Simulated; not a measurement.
# Phonon-limited resistivity of CaAs₂Pd₂: temperature coefficient at 293 K and extrapolation to 800 K

## What is wanted

A conductor in a device that warms up needs two numbers: the temperature coefficient of its resistivity near room temperature, and the resistivity at the hottest point of service. For tetragonal CaAs₂Pd₂ the phonon-limited resistivity, averaged over the axes, has been computed from first principles at several temperatures. This memo fits five of them, from 150 to 500 K, with the high-temperature Bloch-Grüneisen law. It then tests the law at 800 K, a value kept out of the fit, against a straight line through the two hottest fitted points.

## The law

The lowest-order variational solution of the Boltzmann equation gives

$$\rho\propto T\int\frac{d\omega}{\omega}\,\alpha^2F_{\rm tr}(\omega)\left[\frac{x/2}{\sinh(x/2)}\right]^2,\qquad x=\frac{\hbar\omega}{k_BT}.$$

Here $\alpha^2F_{\rm tr}$ is the phonon spectrum weighted by how strongly each mode degrades the current. Two approximations have entered: this spectrum does not change with temperature, and the electronic states are alike over a few $k_BT$ around the Fermi level.

At high temperature the squared bracket is $1-x^2/12+x^4/240-\dots$. Keeping two terms,

$$\rho=AT\left[1-\frac{\mu_2}{12T^2}\right],$$

where $\mu_2$ is the mean of $(\hbar\omega/k_B)^2$ under the weight $\alpha^2F_{\rm tr}/\omega$. The Bloch-Grüneisen model sets $\alpha^2F_{\rm tr}\propto\omega^4$ up to a cutoff $\theta_R$. The weight is then $\omega^3$, so $\mu_2=\tfrac23\theta_R^2$ and

$$\rho=AT\left[1-\frac{\theta_R^2}{18T^2}\right].$$

Division by $T$ makes this a straight line. With $Y=10^3\rho/T$ and $X=10^6/T^2$ ($\rho$ in µΩ cm, $T$ in K),

$$Y=a+bX,\qquad a=10^3A,\qquad b=-\frac{a\,\theta_R^2}{18\times10^6}.$$

## Data

The starting structure came from the Materials Project. The lattice is harmonic and held at fixed volume.

| quantity | symbol | value | unit | origin |
| --- | --- | --- | --- | --- |
| withheld temperature | $T^*$ | 800 | K | setting of the series |
| resistivity at 400 K (from the table) | $\rho_1$ | 40.15 | µΩ cm | computed [1] |
| resistivity at 500 K (from the table) | $\rho_2$ | 50.57 | µΩ cm | computed [1] |

[1] Computed: unnamed code, DFT PBEsol, scalar-relativistic, plane waves, PAW.

Further temperatures from the same calculation are not fitted; the 600 K value is used below to find the cause of the miss.

Further members of the series, neither fitted nor withheld (outside the range of the series, or beyond five rows) (computed: unnamed code, DFT PBEsol, scalar-relativistic, plane waves, PAW):

| T (K) | ρ (µΩ cm) |
| --- | --- |
| 20 | 0.35 |
| 50 | 2.96 |
| 80 | 6.20 |
| 100 | 8.43 |
| 273 | 26.93 |
| 600 | 61.06 |

## Fit

Fitted rows; u = X less its mean, w = Y less its mean; the sums of the last two columns are S_xx and S_xy (computed: unnamed code, DFT PBEsol, scalar-relativistic, plane waves, PAW):

| T (K) | ρ (µΩ cm) | X | Y | u | w | u² | u·w |
| --- | --- | --- | --- | --- | --- | --- | --- |
| 150 | 13.92 | 44.444 | 92.80 | 26.2830 | −5.158 | 690.8 | −135.57 |
| 200 | 19.26 | 25.000 | 96.30 | 6.8390 | −1.658 | 46.8 | −11.34 |
| 300 | 29.75 | 11.111 | 99.17 | −7.0500 | 1.212 | 49.7 | −8.54 |
| 400 | 40.15 | 6.250 | 100.38 | −11.9110 | 2.422 | 141.9 | −28.85 |
| 500 | 50.57 | 4.000 | 101.14 | −14.1610 | 3.182 | 200.5 | −45.06 |
| sum |  | 90.805 | 489.79 |  |  | 1129.7 | −229.36 |
| mean |  | 18.1610 | 97.958 |  |  |  |  |

The slope and intercept follow from the sums and means:

$$b=\frac{S_{xy}}{S_{xx}}=\frac{-229.36}{1129.7}=-0.203$$

$$a=\bar Y-b\bar X=97.958+0.203\times18.1610=101.645$$

The limiting slope of the resistivity is therefore $A=0.101645$ µΩ cm/K. The transport Debye temperature is

$$\theta_R=\sqrt{\frac{-18\times10^6\,b}{a}}=\sqrt{\frac{18\times10^6\times0.203}{101.645}}=190\ \text{K}.$$

Residuals of the line, Y less (intercept + slope × X) (arithmetic):

| X | Y | line | residual |
| --- | --- | --- | --- |
| 44.444 | 92.80 | 92.623 | 0.177 |
| 25.000 | 96.30 | 96.570 | −0.270 |
| 11.111 | 99.17 | 99.389 | −0.219 |
| 6.250 | 100.38 | 100.376 | 0.004 |
| 4.000 | 101.14 | 100.833 | 0.307 |

Squaring the residuals, adding them, dividing by $n-2=3$ and taking the root gives the scatter $s=0.29$ in units of $Y$. The residuals are positive at both ends and negative between, so the points follow a curve.

## Temperature coefficient at 293 K

$$\rho_{293}=\frac{293}{10^3}\left(101.645-0.203\times\frac{10^6}{293^2}\right)=29.09\ \text{µΩ cm}$$

Differentiating $\rho=10^{-3}aT+10^3b/T$ changes the sign of the second term:

$$\alpha_{293}=\frac{1}{\rho}\frac{d\rho}{dT}=\frac{101.645+0.203\times10^6/293^2}{10^3\times29.09}=3.58\times10^{-3}\ \text{K}^{-1}$$

This lies a little above $1/T\approx3.4\times10^{-3}$ K⁻¹, as the law requires.

## Prediction for 800 K

With $X^*=10^6/800^2=1.562$, the law gives

$$\rho^*=\frac{800}{10^3}\left(101.645-0.203\times1.562\right)=81.06\ \text{µΩ cm}.$$

The line through the 400 and 500 K points gives

$$\rho^*_{\rm lin}=50.57+\frac{50.57-40.15}{100}\times300=81.83\ \text{µΩ cm}.$$

The standard error of the fitted law at $X^*$, in units of $Y$, is

$$\sigma_{\rm pred}=s\sqrt{1+\frac1n+\frac{(X^*-\bar X)^2}{S_{xx}}}=0.29\sqrt{1+\frac15+\frac{(-16.60)^2}{1129.7}}=0.35,$$

or roughly 0.3 µΩ cm at 800 K. The calculations are deterministic, so this is a yardstick for misfit and carries no probability.

| quantity | estimate | reference | unit | estimate less reference |
| --- | --- | --- | --- | --- |
| ρ at 800 K, series | 81.06 | 82.34 (a) | µΩ cm | −1.3 (−1.6 %) |
| the same, straight line | 81.83 | 82.34 (a) | µΩ cm | −0.51 (−0.6 %) |
| θ_R, against the Debye temperature of the second moment of the phonon spectrum | 190 | 272 (b) | K | −82.0 (−30 %) |

(a) Full calculation of the withheld temperature, by the program, DFT PBEsol, scalar-relativistic, plane waves, PAW.

(b) Full calculation, as in [1].

## Why the straight line does better

The law falls short by more than four times its standard error. The direction of the straight line's miss shows what is wrong. Under the law, $d\rho/dT$ falls towards $A$ on heating, so a line extended from 400 and 500 K should end above the true curve. The full calculation lies above the line instead. It lies above the line by about 0.07 µΩ cm at 600 K and by 0.51 µΩ cm at 800 K, so the slope is growing.

The omitted $T^{-4}$ term cannot produce this. For the Bloch-Grüneisen spectrum it is $\theta_R^4/(480T^4)$: about 0.5 % of $AT$ at 150 K, but below 0.01 % at 500 K. It has the right sign for the curved residuals, and allowing for it would raise $\theta_R$ by about 4 %, but it has vanished where the slope grows. Thermal expansion is excluded too, because the reference has a fixed volume.

The scattering mesh is not the cause either: on the next coarser mesh the full calculation gives the same ratio of the 800 K to the 300 K resistivity to within about 0.2 %, far less than the miss. Nor is the lowest-order solution, which shows the same growing slope when it is evaluated with the actual electronic states. What remains is the law's other approximation: the electronic states are not alike over a few $k_BT$ around the Fermi level.

The gap between $\theta_R$ and the Debye temperature of the phonon spectrum has another origin. For an ideal Debye solid with $\alpha^2F_{\rm tr}\propto\omega^4$ the two would coincide. With five atoms in the cell, most branches are optical and need not follow that law. The full calculation shows the electron-phonon coupling concentrated in the softer modes: the three lowest of the fifteen branches carry about half of it. This lowers $\theta_R$. Reaching the higher value would take a fitted slope about twice as steep. The excess rise at high temperature already steepens the fit, so removing it would widen the gap.

## Values to use, and their doubt

The law is good enough to give the coefficient of the computed, phonon-limited resistivity at 293 K, which lies inside the fitted range. An error that scales all resistivities alike cancels in $\alpha_{293}$ and $\theta_R$, but passes in full into $\rho$. How large that error is remains open: published resistivity measurements on crystals were left out of this memo, so it gives no percentage allowance for the absolute scale. The program also warns that its phonon interpolation lacks the quadrupole term. The effect on the resistivities was not tested, and it need not scale them all alike. Defects add a nearly constant resistivity and lower the coefficient: a residual term of 3 µΩ cm would reduce it by about a tenth, and a larger one by more, so each sample needs a correction with its own residual resistivity.

For 800 K, the directly computed 82.34 µΩ cm takes the place of either extrapolation. It is the result of this calculation, not yet a design value for a real conductor, because its absolute scale is untested. In a real sample, expansion softens the phonons and raises this value, while a mean free path approaching the atomic spacing would lower it. A single crystal also needs the two axes separately, which the mean does not give.

## Next calculation

The first step is to test the absolute scale against the published measurements. The residual resistivity must be subtracted, and a measurement in the plane must be compared with the computed in-plane component, not with the mean over the axes. A denser scattering mesh would then reduce one part of the numerical doubt: between the two finest meshes the resistivity averaged over the axes still changes by about 4 %, at 300 K and at 800 K alike, and the component along the tetragonal axis changes by distinctly more. The effect of the missing quadrupole term should be checked as well. Phonons and scattering at the thermally expanded volume should follow, and would be expected to raise the resistivity at 800 K.

Measured cost of this study's runs, whether or not they are used above (PBEsol, CaAs2Pd2, 5 atoms, cutoff 420 eV), all on 1 × NVIDIA GB200 with 16 threads of Arm Neoverse V2, shared host:

| run | k-mesh | q-mesh | dense mesh | wall time |
| --- | --- | --- | --- | --- |
| cell relaxation | 8×8×8 | – | – | 4.5 s |
| cell relaxation | 10×10×10 | – | – | 4.1 s |
| DFPT phonons and electron-phonon coupling | 12×12×12 | 4×4×4 | 20×20×20 | 4.4 min |
